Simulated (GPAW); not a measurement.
Consider K on a Na site in NaWO3.

```
W K Na O
1.0
     3.86000    3.86000    3.86000
    -3.86000    3.86000   -3.86000
    -3.86000   -3.86000    3.86000
W K Na O
4 1 3 12
Direct
  0.50000 0.00000 0.00000
  0.50000 0.50000 0.50000
  0.00000 0.00000 0.50000
  0.00000 0.50000 0.00000
  0.00000 0.00000 0.00000
  0.00000 0.50000 0.50000
  0.50000 0.00000 0.50000
  0.50000 0.50000 0.00000
  0.25175 0.74825 0.00000
  0.25175 0.25175 0.50350
  0.74825 0.74825 0.49650
  0.74825 0.25175 0.00000
  0.50350 0.25175 0.25175
  0.49650 0.74825 0.74825
  0.00000 0.25175 0.74825
  0.00000 0.74825 0.25175
  0.25175 0.00000 0.74825
  0.25175 0.50350 0.25175
  0.74825 0.00000 0.25175
  0.74825 0.49650 0.74825
```

Absorber: atom 5, with 12 O at 2.75 Å (cuboctahedral; the defect atom itself). Method: GPAW, PBE, excited-electron core hole (neutral cell), 20-atom cell with 6.7 Å between holes, 5×5×5 k points, dipole transitions, Gaussian full width 0.9 eV up to 4 eV, rising linearly to 3.5 eV at 25 eV, without spin-orbit coupling.

The database entry behind the starting cell is an old determination (1949), so it need not match the best structure at ambient conditions.

**Question.** What does the K K edge look like?

Main maxima up to 27 eV above the zero (height): 7.8 eV (2.44), 9.7 eV (2.65) and 19.6 eV (0.65). A K edge sees empty p states on the absorber. The total-energy difference is 3622.25 eV. One term is added: -19.86 eV, since the hole is spin-paired here and a spin-polarised one costs that much less in the free atom (computed apart). The photon energy is then 3602.39 eV. The tabulated edge of the element is 3608.4 eV. The functional leaves an error of a few eV in such absolute values.

The K K spectrum (energy from the lowest empty level; intensity scaled to a mean of 1 over the first 20 eV):

| E (eV) | intensity |
| --- | --- |
| -2.00 | 0.00 |
| -1.25 | 0.00 |
| -0.50 | 0.00 |
| 0.25 | 0.03 |
| 1.00 | 0.07 |
| 1.75 | 0.09 |
| 2.50 | 0.07 |
| 3.25 | 0.12 |
| 4.00 | 0.26 |
| 4.75 | 0.39 |
| 5.50 | 0.52 |
| 6.25 | 0.94 |
| 7.00 | 1.88 |
| 7.75 | 2.44 |
| 8.50 | 2.20 |
| 9.25 | 2.45 |
| 10.00 | 2.59 |
| 10.75 | 2.09 |
| 11.50 | 1.86 |
| 12.25 | 1.77 |
| 13.00 | 1.41 |
| 13.75 | 0.94 |
| 14.50 | 0.65 |
| 15.25 | 0.55 |
| 16.00 | 0.50 |
| 16.75 | 0.48 |
| 17.50 | 0.52 |
| 18.25 | 0.59 |
| 19.00 | 0.64 |
| 19.75 | 0.65 |
| 20.50 | 0.63 |
| 21.25 | 0.61 |
| 22.00 | 0.58 |
| 22.75 | 0.56 |
| 23.50 | 0.55 |
| 24.25 | 0.56 |
| 25.00 | 0.59 |
| 25.75 | 0.63 |
| 26.50 | 0.68 |
| 27.25 | 0.72 |

The cell shows no gap over 0.35 eV; the host's own band filling, the defect's levels or the functional may be the cause. In so small a cell the defects form an ordered array, and no site is far from one. The mesh is coarse (0.23 Å⁻¹ between points), so small maxima may be mesh ripples. Lifetime broadening is put in by hand, and intensities beyond about 20 eV depend on it and on the partial waves; weight that the partial waves miss at high energy is lost.

What the underlying runs cost (GPAW, PBE, KNa3W4O12, 20 atoms, cutoff 450 eV), all on 4 MPI ranks of Arm Neoverse V2, shared host:

| run | k-mesh | spectrum's k-mesh | empty bands | core hole | wall time |
| --- | --- | --- | --- | --- | --- |
| SCF | 5×5×5 | – | – | – | 44 s |
| core-level spectrum | 4×4×4 | 5×5×5 | 129 | XCH | 1.8 min |

[Banner, clock and machine lines of the logs are left out without a mark of their own.]

[Logs are printed without paths, hosts, clocks, repeated set-up lines and the standing remarks that a program may print on its own settings, such as how far it seeks lower states.]

[Hosts, paths, dates, database ids (printed as entryN), source tags and the programs' standing remarks are cut or masked in the printed files.]

[Lists of maxima count a maximum above −3 eV only where it reaches 4 % of the highest in the window and stands out from its surroundings by 2 % of it (1.5 % where it reaches 55 %); shoulders and weaker maxima are passed over, and of the rest the first, up to two pre-edge ones and the few strongest are named.]
